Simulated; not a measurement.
# MnBr2 (model structure): what the settings do to the optical spectrum, part 2 of 2

Settings are changed, step by step, from a base run on MnBr2 (model structure). The structure is a model built here, which may or may not match a known phase.

DFT, PBE+U, plane-wave PAW, default files, scalar-relativistic, independent-particle optical response without local fields.

So far. Step 4 (Open boundary along the normal): The static polarisability stays at 1.65 Å, the least direct gap stays at 3.69 eV, the onset stays at 4.41 eV and the strongest peak stays at 6.17 eV, at 1.7 times the base run's time. Step 6 (Line width, 0.03 eV): The static polarisability stays at 1.65 Å, the least direct gap stays at 3.69 eV, the onset stays at 4.41 eV and the strongest peak stays at 6.17 eV, at about the same cost.

## 7. Functional LDA (continued)

Level of this step: DFT, LDA+U, plane-wave PAW, default files, scalar-relativistic, independent-particle optical response without local fields.

The absorbance of the free sheet has structure finer than the step of the table below, so its rows give means over 0.5 eV, whole bins alone (the curve runs from 0 to 10 eV). Peaks (eV: height): base run 5.30: 13.2, 6.15: 22.1, 7.75: 14.8, 8.70: 11.8; functional LDA 4.95: 13.0, 6.10: 20.1, 7.55: 15.2, 8.85: 11.4.

The runs together. The absorbance of the free sheet by photon energy; means over each step:

| photon energy (eV) | base run (%) | functional LDA (%) |
| --- | --- | --- |
| 3.0 | 0 | 0 |
| 3.5 | 0.00120 | 0.0137 |
| 4.0 | 0.0629 | 0.265 |
| 4.5 | 2.02 | 4.47 |
| 5.0 | 5.52 | 8.55 |
| 5.5 | 8.92 | 7.22 |
| 6.0 | 12.0 | 14.1 |
| 6.5 | 10.7 | 8.64 |
| 7.0 | 7.56 | 9.81 |
| 7.5 | 12.2 | 12.2 |
| 8.0 | 12.0 | 10.6 |
| 8.5 | 9.27 | 9.94 |
| 9.0 | 11.2 | 10.1 |
| 9.5 | 9.82 | 9.67 |

The static polarisability goes from 1.65 to 1.76 Å, the least direct gap goes from 3.69 to 3.51 eV, the onset goes from 4.41 to 4.18 eV and the strongest peak goes from 6.17 to 6.09 eV, at about the same cost.

## 8. Functional r2SCAN

r2SCAN is a meta-GGA; through the kinetic-energy density it tends to open gaps somewhat over a GGA.

This step: DFT, r2SCAN+U, plane-wave PAW, default files, scalar-relativistic, independent-particle optical response without local fields.

input.yaml

```yaml
crystal:
  lattice:
    - [3.9428480698, 0.0, 0.0]
    - [-1.9714240349, 3.4146065917, 0.0]
    - [0.0, 0.0, 18.04]
  atoms:
    - { symbol: Br, position: [0.0, 0.0, 0.58433049] }
    - { symbol: Br, position: [0.6666666667, 0.3333333333, 0.41566951] }
    - { symbol: Mn, position: [0.3333333333, 0.6666666667, 0.5], spin: 4.0 }
magnetization:
  spin_polarized: true
kpoints:
  mp_grid: { grid: [8, 8, 1] }
scf:
  occupations: { method: gaussian, width: 0.02 }
hamiltonian:
  xc: r2scan
  pseudopotentials: { kind: paw }
  hubbard: [{ species: Mn, l: d, u_eff: 3.9 }]
output:
  optics:
    e_range: [0, 10]
    de: 0.05
    sigma: 0.05
    nscf_kmesh: { grid: [15, 15, 1] }
    bands: { spectra_wanted_up_to: 10 }
```

Launch:

```sh
> dft run input.yaml --threads 4 --pin off --max-ram 8192MiB --backend cpu --events-out ev --progress --plain --runs-dir out
```

Numbers of over 12 decimals in the logs are rounded to 6 here.

Output:

```text
[...]
Crystal: 3 atoms, lattice volume = 242.877 Å³
Basis set: ecut = 500 eV, 6143 PW (Γ), exchange–correlation on 120×120×540 points (64 copies of the dense FFT grid, shifted against one another)
Bands: 21, of which v1, the nominal top of the filled ones, is band 15 counted from 1 (14 counted from 0)
[...]
k-points: 10 of 64
[...]
SCF 1 converged in 18 iterations: F = -9492.919379 eV  dr2 = 7.62e-13
[...]
SCF converged after 18 iterations
Magnetization: 5.0000 μB (17.0000 up, 12.0000 down)
[...]
Free energy (F): -9492.919379 eV
[...]
Fermi energy:    -1.424860 eV
[...]
(head of the table of spectra)
# eps_inf(xx yy zz) = 1.975630 1.975630 1.869901
# eps_inf_bands = all
# eps_inf_summed_bands(xx yy zz) = 1.923089 1.923089 1.818364
# eps_inf_completed(xx yy zz) = 1.975630 1.975630 1.869901
# k_sum = mesh_cells
# eps2_relative_error = 0.0012
# eps_inf_relative_error = 0.0059
# f_sum_n_eff(xx yy zz) = 16.529713 16.529713 16.599023 of n_electrons = 29.000000
# f_sum_n_eff_momentum_only(xx yy zz) = 12.438885 12.438885 12.554980
# n_bands = 38
# n_bands_set_by = photon_energy
# valid_up_to_ev = 15.061562
# evaluated_top_ev = 101.850000
# all_electron_strengths = true
# band_completion = completed
# lanczos_steps = 10
# wanted_up_to_ev = 10.000000
# change_inside_cells = 0.0013 (estimated)
```

It took 88 s on 4 threads of Intel Xeon Platinum 8259CL at 2.50GHz (Skylake/Cascade Lake), shared host; peak memory 1.7 GiB; 5.5 min of CPU time.

Numbers from this step:

```
absolute magnetization                                : 5.004 μB
site moments                                          : 0.03716, 0.03716, 4.652 μB
static polarisability along x                         : 1.401 Å
onset (0.5 % absorbance, or the direct gap if higher) : 5.045 eV
strongest absorbance peak                             : 6.867 eV
peak absorbance                                       : 21.08 %
least direct gap on the mesh                          : 4.381 eV
bands summed                                          : 38
spectra valid up to                                   : 15.06 eV
program's estimate of the k-sum error in Im epsilon   : 0.12 %
electrons in the f-sum                                : 16.53
```

The absorbance of the free sheet has structure finer than the step of the table below, so its rows give means over 0.25 eV, whole bins alone (the curve runs from 0 to 10 eV). Peaks (eV: height): base run 5.300: 13.2, 6.150: 22.1, 7.750: 14.8, 8.700: 11.8; functional r2SCAN 6.350: 12.8, 6.850: 20.7, 8.500: 16.3.

The runs together. Absorbance of the free sheet against photon energy; means over each step:

| photon energy (eV) | base run (%) | functional r2SCAN (%) |
| --- | --- | --- |
| 3.50 | 2.7e-5 | 0 |
| 3.75 | 0.0161 | 0 |
| 4.00 | 0.0630 | 0 |
| 4.25 | 0.128 | 5.0e-4 |
| 4.50 | 1.57 | 0.0281 |
| 4.75 | 4.94 | 0.0779 |
| 5.00 | 4.21 | 0.438 |
| 5.25 | 10.4 | 1.44 |
| 5.50 | 8.29 | 1.57 |
| 5.75 | 6.90 | 4.77 |
| 6.00 | 10.3 | 5.81 |
| 6.25 | 17.6 | 7.89 |
| 6.50 | 10.2 | 10.7 |
| 6.75 | 7.32 | 16.1 |
| 7.00 | 7.49 | 15.3 |
| 7.25 | 9.58 | 10.8 |
| 7.50 | 12.2 | 9.61 |
| 7.75 | 13.5 | 8.18 |
| 8.00 | 12.4 | 7.99 |
| 8.25 | 9.52 | 10.7 |
| 8.50 | 8.57 | 14.5 |
| 8.75 | 11.1 | 13.8 |
| 9.00 | 11.2 | 10.2 |
| 9.25 | 10.8 | 9.74 |
| 9.50 | 9.74 | 10.6 |
| 9.75 | 9.01 | 12.1 |

The static polarisability goes from 1.65 to 1.40 Å, the least direct gap goes from 3.69 to 4.38 eV, the onset goes from 4.41 to 5.04 eV and the strongest peak goes from 6.17 to 6.87 eV, at 1.9 times the base run's time.

## 9. Cost and result

Missteps, static runs and runs along another axis are left out of this table.

Times are for 4 threads of Intel Xeon Platinum 8259CL at 2.50GHz (Skylake/Cascade Lake), shared host. Results by setting:

| no. | run | static polarisability along x (Å) | least direct gap on the mesh (eV) | onset (0.5 % absorbance, or the direct gap if higher) (eV) | strongest absorbance peak (eV) | time | memory (GiB) |
| --- | --- | --- | --- | --- | --- | --- | --- |
| 1 | spectrum | 1.649 | 3.693 | 4.406 | 6.170 | 45 s | 1.2 |
| 2 | open boundary along the normal | 1.649 | 3.694 | 4.406 | 6.170 | 78 s | 1.7 |
| 3 | line width, 0.03 eV | 1.649 | 3.693 | 4.412 | 6.169 | 46 s | 1.2 |
| 4 | functional LDA | 1.759 | 3.506 | 4.178 | 6.090 | 43 s | 1.2 |
| 5 | functional r2SCAN | 1.401 | 4.381 | 5.045 | 6.867 | 88 s | 1.7 |

## 10. Summary of results

```yaml
static_polarisability_along_x: 1.65 Å
onset_0p5_absorbance_or_the_direct_gap_if_higher: 4.41 eV
strongest_absorbance_peak: 6.17 eV
peak_absorbance: 22.6 %
```

The static polarisability, missteps apart, moves most in “functional r2SCAN” (-15 %) and “functional LDA” (+7 %). It changes by under 1 % in “open boundary along the normal” and “line width, 0.03 eV”. The absorbance passes 0.5 % only at 4.41 eV, 0.71 eV above the least direct gap: the lowest transitions are weak or forbidden for this polarisation, or few states take part. Across the runs of step 9 the static polarisability along x runs from 1.40 Å (functional r2SCAN) to 1.76 Å (functional LDA), while the wall time spans a factor of 2.1. Excitons and phonon-assisted transitions are missing, and so are local fields. In the base run ε includes the program's bounded estimate of what the bands above those summed add. The magnetic state comes from one start and need not be the lowest. In the base run the cell is 18.0 Å high, and the in-plane polarisability is (ε − 1) times that height over 4π; a run in another cell uses its own height.

[Logs are printed without paths, hosts, clocks, repeated set-up lines and the standing remarks that a program may print on its own settings, such as how far it seeks lower states.]

[Hosts, paths, dates, database ids (printed as entryN), source tags and the programs' standing remarks are cut or masked in the printed files.]
